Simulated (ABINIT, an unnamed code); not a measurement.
# AlN (P6_3mc): response to strain, field and displacements, part 4 of 4

Aim: elastic and dielectric response of AlN (P6_3mc).

ABINIT 10.8.3; DFT LDA, scalar-relativistic, plane waves, PseudoDojo norm-conserving pseudopotentials.

So far. Step 6 (Zone-centre response): The acoustic modes at Γ come out as far as 0.3 cm⁻¹ from zero, where they should vanish, a small numerical error; the Born charges miss their sum rule by 0.0018 e, which is good. Step 7 (Modes with the sum rule): The rule moves no optical mode by more than 0.1 cm⁻¹.

The database entry behind the starting cell differs from later determinations by our own check (inner coordinate u about 0.002 short), so it need not match the best structure at ambient conditions.

**9. Finite strains in the unnamed code**

Finite strains of the cell give the same constants by another road.

This step: DFT LDA, scalar-relativistic, plane waves, PseudoDojo norm-conserving pseudopotentials (unnamed code).

The input, input.yaml:

```yaml
crystal:
  lattice:
    - [3.0515297402, 0.0, 0.0]
    - [-1.5257648701, 2.6427022754, 0.0]
    - [0.0, 0.0, 4.8726747412]
  atoms:
    - { symbol: Al, position: [0.3333333333, 0.6666666667, -0.0013267985] }
    - { symbol: Al, position: [0.6666666667, 0.3333333333, 0.4986732015] }
    - { symbol: "N", position: [0.3333333333, 0.6666666667, 0.3813267985] }
    - { symbol: "N", position: [0.6666666667, 0.3333333333, 0.8813267985] }
kpoints:
  mp_grid: { grid: [9, 9, 4] }
hamiltonian:
  xc: lda
  pseudopotentials: { kind: nc, accuracy: standard }
scf:
  occupations: { method: fixed }
output:
  forces: true
  stress: true
  eigenvalues: true
basis:
  ecutwfc: 1387.781
elastic:
  mode: relaxed_ion
```

Command:

```
$ dft run input.yaml --threads 8 --pin off --max-ram 16384MiB --backend cpu --events-out ev --progress --plain --runs-dir out
```

Numbers of over 12 decimals in the logs are rounded to 6 here.

Log:

```text
Engine: dft, x86_64-unknown-linux-gnu
Pseudopotentials: kind: nc
Pseudopotential: Al, nc, valence charge 3, recommended cutoff 598.650497 eV (normal), Al.nc.paw (PseudoDojo's, or run here from an input of PseudoDojo's; its table is named by hamiltonian.pseudopotentials.accuracy)
Pseudopotential: N, nc, valence charge 5, recommended cutoff 1142.878222 eV (normal), N.nc.paw (PseudoDojo's, or run here from an input of PseudoDojo's; its table is named by hamiltonian.pseudopotentials.accuracy)
Functional definition: SPW92
  exchange = slater_x
  correlation = pw_c
Crystal: 4 atoms, lattice volume = 39.295 Å³
Basis set: ecut = 1387.781 eV, 4661 PW (Γ)
Bands: 12, of which v1, the nominal top of the filled ones, is band 8 counted from 1 (7 counted from 0)
Symmetry: 12 space group operations
Space group: P63mc (ITA 186), of the structure as read, at distance tolerance 3.4e-5 Å
k-points: 36 of 324 (time reversal used)
Non-local potential: Al, projectors of the file, l = 0: 2, l = 1: 2, l = 2: 2
Non-local potential: N, projectors of the file, l = 0: 2, l = 1: 2
Initial density: superposition of atomic densities (chi_scale 0.1, normalization cell, long waves kept (reshape's long-wave potential 0.00 eV rms))
Initial wavefunctions: pseudopotential atomic-orbital guess
Functional: x = slater, c = lda
SCF iter   1: F=—  HF=-702.339376 eV  |F-HF|=—  |Δ(HF+E_count)|=         —  Δρ=1.56e-1  dr2=1.08e1  ethr=3.10e-3  ⟨swp⟩=5.0  Hψ=2480  notcnv=0  defer=71
preconditioner: auto → none  [insulator: Δε(μ)=6.257 eV  Ē_g=14.810 eV  n_scr=2 (ndim 8)  ℏωp=23.7 eV  f_vac=0.000  ε∞_Penn≈3.6]
SCF iter   2: F=—  HF=-699.357397 eV  |F-HF|=—  |Δ(HF+E_count)|=    2.98e0  Δρ=7.54e-2  dr2=1.28e0  ethr=3.10e-3  ⟨swp⟩=4.5  Hψ=1526  notcnv=0  defer=70
SCF iter   3: F=—  HF=-698.986034 eV  |F-HF|=—  |Δ(HF+E_count)|=   3.71e-1  Δρ=2.17e-2  dr2=9.09e-2  ethr=3.10e-3  ⟨swp⟩=2.3  Hψ=1030  notcnv=0  defer=72
SCF iter   4: F=—  HF=-698.963773 eV  |F-HF|=—  |Δ(HF+E_count)|=   2.23e-2  Δρ=1.08e-3  dr2=1.42e-4  ethr=5.68e-4  ⟨swp⟩=2.0  Hψ=508  notcnv=0  defer=72
SCF iter   5: F=—  HF=-698.963712 eV  |F-HF|=—  |Δ(HF+E_count)|=   6.15e-5  Δρ=1.46e-4  dr2=3.38e-6  ethr=8.87e-7  ⟨swp⟩=2.0  Hψ=725  notcnv=0  defer=72
SCF iter   6: F=—  HF=-698.963713 eV  |F-HF|=—  |Δ(HF+E_count)|=   8.94e-7  Δρ=1.33e-5  dr2=2.83e-8  ethr=2.11e-8  ⟨swp⟩=2.5  Hψ=669  notcnv=0  defer=34
SCF iter   7: F=—  HF=-698.963720 eV  |F-HF|=—  |Δ(HF+E_count)|=   7.76e-6  Δρ=1.57e-6  dr2=6.19e-10  ethr=1.77e-10  ⟨swp⟩=2.6  Hψ=734  notcnv=0  defer=2
SCF iter   8: F=—  HF=-698.963720 eV  |F-HF|=—  |Δ(HF+E_count)|=  2.29e-10  Δρ=2.56e-7  dr2=6.34e-12  ethr=3.87e-12  ⟨swp⟩=2.1  Hψ=700  notcnv=0  defer=2
SCF iter   9: F=—  HF=-698.963720 eV  |F-HF|=—  |Δ(HF+E_count)|=  9.09e-13  Δρ=4.12e-8  dr2=1.51e-13  ethr=3.96e-14 (applied; sched 1.00e-12)  ⟨swp⟩=2.4  Hψ=708  notcnv=0  defer=2
SCF iter  10: F=-698.963720 eV  HF=-698.963720 eV  |F-HF|=4.55e-13  |Δ(HF+E_count)|=    0.00e0  Δρ=7.22e-10  dr2=9.97e-17  ethr=1.00e-12  ⟨swp⟩=6.0  Hψ=2438  notcnv=0
SCF 1 converged in 10 iterations: F = -698.963720 eV  dr2 = 9.97e-17
relax step   1: F+E_penalty+E_count = -698.96372049 eV  Δ(F+E_penalty+E_count) = +0.000e0 eV  max|allowed force component| = 5.007e-5 eV/Å  Δτ_max = 0.0000 Å  (10 SCF iters, accepted)
Initial density: handed on by an earlier stage of this run
Initial wavefunctions: pseudopotential atomic-orbital guess (no wavefunctions were taken with the density)
iter 1 solved again at ethr=3.73e-8 eV; its pass at ethr=3.10e-3 eV (dr2=5.96e-6 eV) is discarded
SCF iter   1: F=—  HF=-698.963711 eV  |F-HF|=—  |Δ(HF+E_count)|=         —  Δρ=9.36e-7  dr2=2.77e-10  ethr=3.73e-8  ⟨swp⟩=3.5  Hψ=3875  notcnv=0  defer=72
eigensolver tolerance schedule: the retry pair's looser diagonalisation over-reported the residual by 21560.68 of it (diagonalisation noise at 0.35 of the residual, at the tolerance the schedule requests for it); recorded, not acted on — ethr = c·dr2/N_el stays at c = 1.0e-1
preconditioner: auto → none  [insulator: Δε(μ)=4.770 eV  Ē_g=13.467 eV  n_scr=2 (ndim 8)  ℏωp=23.7 eV  f_vac=0.001  ε∞_Penn≈4.1]
SCF iter   2: F=—  HF=-698.963720 eV  |F-HF|=—  |Δ(HF+E_count)|=   9.13e-6  Δρ=5.70e-7  dr2=1.12e-10  ethr=1.73e-12  ⟨swp⟩=3.5  Hψ=1028  notcnv=0  defer=63
SCF iter   3: F=—  HF=-698.963720 eV  |F-HF|=—  |Δ(HF+E_count)|=  3.42e-11  Δρ=1.58e-7  dr2=3.39e-12  ethr=6.98e-13 (applied; sched 1.00e-12)  ⟨swp⟩=2.0  Hψ=653  notcnv=0  defer=63
SCF iter   4: F=—  HF=-698.963720 eV  |F-HF|=—  |Δ(HF+E_count)|=  1.14e-12  Δρ=6.08e-8  dr2=4.21e-13  ethr=2.12e-14 (applied; sched 1.00e-12)  ⟨swp⟩=2.6  Hψ=715  notcnv=0  defer=63
SCF iter   5: F=-698.963720 eV  HF=-698.963720 eV  |F-HF|=0.00e0  |Δ(HF+E_count)|=  3.41e-13  Δρ=1.27e-8  dr2=1.83e-14  ethr=1.00e-12  ⟨swp⟩=5.0  Hψ=1634  notcnv=0
SCF 2 converged in 5 iterations: F = -698.963720 eV  dr2 = 1.83e-14
relax step   2: F+E_penalty+E_count = -698.96372049 eV  Δ(F+E_penalty+E_count) = -7.776e-11 eV  max|allowed force component| = 3.716e-5 eV/Å  Δτ_max = 0.0000 Å  (5 SCF iters, accepted)
iter 1 solved again at ethr=3.73e-8 eV; its pass at ethr=3.10e-3 eV (dr2=5.96e-6 eV) is discarded
SCF iter   1: F=—  HF=-698.963711 eV  |F-HF|=—  |Δ(HF+E_count)|=         —  Δρ=4.14e-7  dr2=6.03e-11  ethr=3.73e-8  ⟨swp⟩=3.5  Hψ=3876  notcnv=0  defer=72
eigensolver tolerance schedule: the retry pair's looser diagonalisation over-reported the residual by 98937.22 of it (diagonalisation noise at an unbounded share of the residual, at the tolerance the schedule requests for it); recorded, not acted on — ethr = c·dr2/N_el stays at c = 1.0e-1
SCF iter   2: F=—  HF=-698.963720 eV  |F-HF|=—  |Δ(HF+E_count)|=   9.02e-6  Δρ=5.13e-7  dr2=9.85e-11  ethr=3.77e-13 (applied; sched 1.00e-12)  ⟨swp⟩=4.3  Hψ=1254  notcnv=0  defer=63
SCF iter   3: F=—  HF=-698.963720 eV  |F-HF|=—  |Δ(HF+E_count)|=  2.50e-11  Δρ=2.19e-7  dr2=1.78e-11  ethr=6.16e-13 (applied; sched 1.00e-12)  ⟨swp⟩=2.0  Hψ=662  notcnv=0  defer=63
SCF iter   4: F=—  HF=-698.963720 eV  |F-HF|=—  |Δ(HF+E_count)|=  3.87e-12  Δρ=1.24e-7  dr2=5.37e-12  ethr=1.11e-13 (applied; sched 1.00e-12)  ⟨swp⟩=1.0  Hψ=438  notcnv=0  defer=63
SCF iter   5: F=—  HF=-698.963720 eV  |F-HF|=—  |Δ(HF+E_count)|=  4.55e-13  Δρ=8.92e-8  dr2=2.77e-12  ethr=3.36e-14 (applied; sched 1.00e-12)  ⟨swp⟩=1.0  Hψ=432  notcnv=0  defer=63
SCF iter   6: F=—  HF=-698.963720 eV  |F-HF|=—  |Δ(HF+E_count)|=  5.68e-13  Δρ=5.58e-8  dr2=1.08e-12  ethr=1.73e-14 (applied; sched 1.00e-12)  ⟨swp⟩=1.0  Hψ=432  notcnv=0  defer=63
[...]
relax step   3: F+E_penalty+E_count = -698.96347776 eV  Δ(F+E_penalty+E_count) = -2.318e-9 eV  max|allowed force component| = 1.420e-4 eV/Å  Δτ_max = 0.0000 Å  (6 SCF iters, accepted)
SCF iter   1: F=—  HF=-698.963478 eV  |F-HF|=—  |Δ(HF+E_count)|=         —  Δρ=1.74e-6  dr2=1.61e-9  ethr=8.79e-11  ⟨swp⟩=5.0  Hψ=5655  notcnv=0
SCF iter   2: F=—  HF=-698.963478 eV  |F-HF|=—  |Δ(HF+E_count)|=  5.54e-10  Δρ=5.68e-7  dr2=1.97e-10  ethr=1.00e-11  ⟨swp⟩=2.8  Hψ=2437  notcnv=0
SCF iter   3: F=—  HF=-698.963478 eV  |F-HF|=—  |Δ(HF+E_count)|=  5.53e-11  Δρ=2.95e-7  dr2=2.37e-11  ethr=1.23e-12  ⟨swp⟩=2.7  Hψ=1845  notcnv=0
SCF iter   4: F=—  HF=-698.963478 eV  |F-HF|=—  |Δ(HF+E_count)|=  5.34e-12  Δρ=1.17e-7  dr2=4.23e-12  ethr=1.48e-13 (applied; sched 1.00e-12)  ⟨swp⟩=2.5  Hψ=1851  notcnv=0
SCF iter   5: F=—  HF=-698.963478 eV  |F-HF|=—  |Δ(HF+E_count)|=  7.96e-13  Δρ=4.47e-8  dr2=2.22e-13  ethr=2.64e-14 (applied; sched 1.00e-12)  ⟨swp⟩=2.4  Hψ=1630  notcnv=0
SCF iter   6: F=-698.963478 eV  HF=-698.963478 eV  |F-HF|=5.68e-13  |Δ(HF+E_count)|=  1.14e-13  Δρ=7.22e-9  dr2=5.55e-15  ethr=1.00e-12  ⟨swp⟩=4.0  Hψ=3802  notcnv=0
SCF 54 converged in 6 iterations: F = -698.963478 eV  dr2 = 5.55e-15
relax step   4: F+E_penalty+E_count = -698.96347777 eV  Δ(F+E_penalty+E_count) = -1.947e-9 eV  max|allowed force component| = 1.366e-6 eV/Å  Δτ_max = 0.0000 Å  (6 SCF iters, accepted)
iter 1 solved again at ethr=1.00e-12 eV; its pass at ethr=3.10e-3 eV (dr2=1.58e-13 eV) is discarded
SCF iter   1: F=—  HF=-698.963478 eV  |F-HF|=—  |Δ(HF+E_count)|=         —  Δρ=7.21e-9  dr2=5.52e-15  ethr=1.00e-12  ⟨swp⟩=2.0  Hψ=6842  notcnv=0
SCF iter   2: F=-698.963478 eV  HF=-698.963478 eV  |F-HF|=0.00e0  |Δ(HF+E_count)|=  3.41e-13  Δρ=3.54e-9  dr2=1.34e-15  ethr=1.00e-12  ⟨swp⟩=4.3  Hψ=3847  notcnv=0
SCF 55 converged in 2 iterations: F = -698.963478 eV  dr2 = 1.34e-15
SCF converged after 8 iterations
Free energy (F): -698.963720 eV
Harris-Foulkes:  -698.963720 eV  (|F-HF|=1.14e-13)
Internal energy: -698.963720 eV  (E = F + TS)
E sigma→0 (E₀):  -698.963720 eV
Fermi energy:    7.509358 eV
--- Per-component energies (eV) ---
  E_band       = 34.346788
  E_kinetic    = 453.384972
  E_local      = -425.281780  (includes V_loc(G=0)·N_el)
  E_nonlocal   = -39.345196
  E_hartree    = 149.652706
  E_xc         = -233.381747
  E_vxc        = -253.716615  (∫ρ·V_xc dr)
  E_ewald      = -603.992676
  E_smearing   = -0.000000  (= −TS)
  E_closure    = -0.000000  (closes the sum)
  Σ components = -698.963720   (vs F -698.963720, Δ=0.00e0)
--- Forces (eV/Å), atoms counted from 1 ---
  atom   1  Al    -0.00000000    -0.00000000     0.00003714
  atom   2  Al    -0.00000000     0.00000000     0.00003714
  atom   3  N      0.00000000     0.00000000    -0.00003714
  atom   4  N      0.00000000    -0.00000000    -0.00003714
  max |Σ_I F_I| component: 4.77e-9 eV/Å
--- Stress (GPa, compression-positive) ---
        7.235088       0.000000       0.000000
        0.000000       7.235088       0.000000
        0.000000       0.000000       7.235443
  P = ⅓ Tr σ = 7.2352 GPa (72.352 kbar)
--- Band table (eV; the first three rows and the last of 36) ---
  k-point 0: bands = [... 4 lower, 6.5658, 7.2453, 7.2453, 7.5094, 12.2792, 14.5558, 18.4771, 18.8798]
  k-point 1: bands = [... 4 lower, 6.6603, 6.6603, 7.1408, 7.1408, 13.1880, 14.6992, 18.1248, 18.8440]
  k-point 2: bands = [... 4 lower, 6.8954, 6.8954, 6.8954, 6.8954, 14.4424, 14.4424, 18.1501, 18.1501]
  k-point 35: bands = [... 4 lower, 3.3500, 3.3500, 6.6813, 6.6813, 15.0143, 15.0143, 15.5822, 15.5822]
--- Elastic constants: 3 strain directions × 4 members + reference (group order 12) ---
  dense FFT box of the reference and of every strained cell: 40×40×60
  strains applied: 11, 33, 23; error gains: componentwise 1.00 (the most a stress slope's error grows in a printed constant), spectral 1.41 (1 for all six strains in a standard setting)
  reference relaxed by the batch: 2 steps; max|allowed force component| 5.01e-5 eV/Å at the deck's positions, 3.72e-5 at the last accepted step, 3.71e-5 by the solve of record
  largest displacement 4.5e-7 Å; the constants are those of the deck's cell at these positions:
  atoms:
    - { symbol: Al, position: [0.333333, 0.666667, -0.00132671] }
    - { symbol: Al, position: [0.666667, 0.333333, 0.498673] }
    - { symbol: N, position: [0.333333, 0.666667, 0.381327] }
    - { symbol: N, position: [0.666667, 0.333333, 0.881327] }
  C = ∂σ_k/∂η_j (tension-positive GPa; Voigt order 11 22 33 23 13 12):
       428.434    171.050    137.600      0.000      0.000      0.000
       171.050    428.434    137.600      0.000      0.000      0.000
       137.605    137.605    393.535      0.000      0.000      0.000
         0.000     -0.000      0.000    119.875      0.000      0.000
         0.000     -0.000      0.000      0.000    119.875     -0.000
         0.000      0.000      0.000      0.000      0.000    128.692
  reference stress σ⁰ (GPa):     -7.235     -7.235     -7.235     -0.000     -0.000     -0.000
  C* (energy form; C + prestress term) asymmetry max|C*_kj − C*_jk| = 3.806e-3 GPa — a small one proves nothing (zero by symmetry where the batch's group is 432, −43m or m−3m); a large one is finite-difference/SCF noise where every solve meets its electron count
  moduli (Voigt/Reuss/Hill, GPa): K = 238.10/236.86/237.48   G = 127.30/126.78/127.04   E = 323.44   ν = 0.273
  mechanically stable: yes (min eigenvalue of sym C = 119.88 GPa)
  strain η (Voigt 11):  stress-route row diagonal C_11 = 428.43 GPa, energy-path curvature d²(F+E_count+ΔE)/dδ²/Ω₀ = 428.43 GPa
    cells at ±δ against ±2δ: C11 428.44 and 428.46 GPa, apart by 0.00 % of the column's largest entry
         δ    σ_11 (GPa)             F (eV)   n_scf  n_hpsi   n_pw
    -4.000e-3      -8.9642        -698.9557759       2    9150   4629   relax 5 steps, max|allowed force component| 8.19e-6 eV/Å
    -2.000e-3      -8.0957        -698.9599600       2    9492   4637   relax 4 steps, max|allowed force component| 1.99e-6 eV/Å
     2.000e-3      -6.3819        -698.9670591       2    9120   4661   relax 3 steps, max|allowed force component| 5.71e-7 eV/Å
     4.000e-3      -5.5365        -698.9699818       2    9160   4664   relax 3 steps, max|allowed force component| 3.72e-5 eV/Å
  strain η (Voigt 33):  stress-route row diagonal C_33 = 393.53 GPa, energy-path curvature d²(F+E_count+ΔE)/dδ²/Ω₀ = 393.55 GPa
    cells at ±δ against ±2δ: C33 393.51 and 393.44 GPa, apart by 0.02 % of the column's largest entry
         δ    σ_33 (GPa)             F (eV)   n_scf  n_hpsi   n_pw
    -4.000e-3      -8.8053        -698.9558503       2    4377   4661   relax 3 steps, max|allowed force component| 1.69e-5 eV/Å
    -2.000e-3      -8.0217        -698.9599773       2    4376   4661   relax 3 steps, max|allowed force component| 6.63e-7 eV/Å
     2.000e-3      -6.4477        -698.9670769       2    4423   4685   relax 3 steps, max|allowed force component| 2.14e-6 eV/Å
     4.000e-3      -5.6578        -698.9700465       2    4439   4685   relax 3 steps, max|allowed force component| 1.11e-5 eV/Å
  strain η (Voigt 23):  stress-route row diagonal C_44 = 119.88 GPa, energy-path curvature d²(F+E_count+ΔE)/dδ²/Ω₀ = 123.50 GPa
    cells at ±δ against ±2δ: C44 119.88 and 119.88 GPa, apart by 0.00 % of the column's largest entry
         δ    σ_23 (GPa)             F (eV)   n_scf  n_hpsi   n_pw
    -4.000e-3      -0.4795        -698.9634778       2   11548   4653   relax 4 steps, max|allowed force component| 2.30e-5 eV/Å
    -2.000e-3      -0.2398        -698.9636596       2   11902   4661   relax 2 steps, max|allowed force component| 2.82e-5 eV/Å
     2.000e-3       0.2398        -698.9636596       2   11531   4661   relax 3 steps, max|allowed force component| 3.21e-5 eV/Å
     4.000e-3       0.4795        -698.9634778       2   11525   4653   relax 4 steps, max|allowed force component| 1.37e-6 eV/Å
```

It took 26 s on 8 threads of AMD EPYC 9B45 (Zen 5), shared host; peak memory 0.66 GiB.

Read from the output:

```
pressure : 7.235 GPa
```

The Voigt bulk modulus by finite strains is 238.1 GPa.

**10. Side by side**

The two runs side by side; ABINIT's constants with the pressure of 7.2 GPa added to the upper 3×3 block. Further quantities:

```tsv
quantity	ABINIT	unnamed code
C11 (GPa)	428.4	428.4
C12 (GPa)	171.1	171.1
C13 (GPa)	137.6	137.6
C22 (GPa)	428.4	428.4
C23 (GPa)	137.6	137.6
C33 (GPa)	393.6	393.5
C44 (GPa)	119.9	119.9
C55 (GPa)	119.9	119.9
C66 (GPa)	128.7	128.7
```

**11. Results**

| Quantity | Value |
| --- | --- |
| space group after relaxation | P6_3mc |
| volume per atom | 9.82 Å³ |
| highest optical zone-centre mode (no LO-TO term) | 762.3 cm⁻¹ |
| lowest optical zone-centre mode | 241.3 cm⁻¹ |
| highest mode moved by the LO-TO term | 953.5 cm⁻¹ |
| mean high-frequency dielectric constant | 4.37 |
| largest Born charge in size (third of the trace) | 2.56 e |
| mean static dielectric constant | 8.10 |
| C11, C33, C44, C12 (relaxed ions) | 428.4, 393.6, 119.9, 171.1 GPa |
| imaginary optical modes at the zone centre (no q mesh in this session) | none |

What this shows: AlN (P6_3mc) has a bulk modulus of 238.1 GPa (Voigt mean, relaxed ions). Its largest piezoelectric constant is 2.0 C/m² in size. At the LDA level the optical modes of AlN (P6_3mc) at the zone centre (no LO-TO term) run from 241 to 762 cm⁻¹. All results are for a cell held at 94 % of the database volume, where the pressure is 7.2 GPa. Along the directions run, the highest mode that the macroscopic field moves lies at 953 cm⁻¹. Lattice motion raises the mean dielectric constant from 4.370 to 8.099. Letting the ions relax under strain lowers the stiffness by up to 132 GPa. Strain response and finite strains agree within 0.0 % of the largest constant. The Born charge of Al is 2.559 e against a formal charge of +3, somewhat under it. These are harmonic frequencies at zero temperature: anharmonic shifts and linewidths and thermal expansion are left out. The elastic constants are slopes of stress against strain: the pressure of 7.2 GPa has been added to the upper 3×3 block of the tensor that anaddb prints.

[Host names and launcher messages were left out of these logs when they were recorded.]

[Logs are printed without paths, hosts, clocks, repeated set-up lines and the standing remarks that a program may print on its own settings, such as how far it seeks lower states.]

[Hosts, paths, dates, database ids (printed as entryN), source tags and the programs' standing remarks are cut or masked in the printed files.]
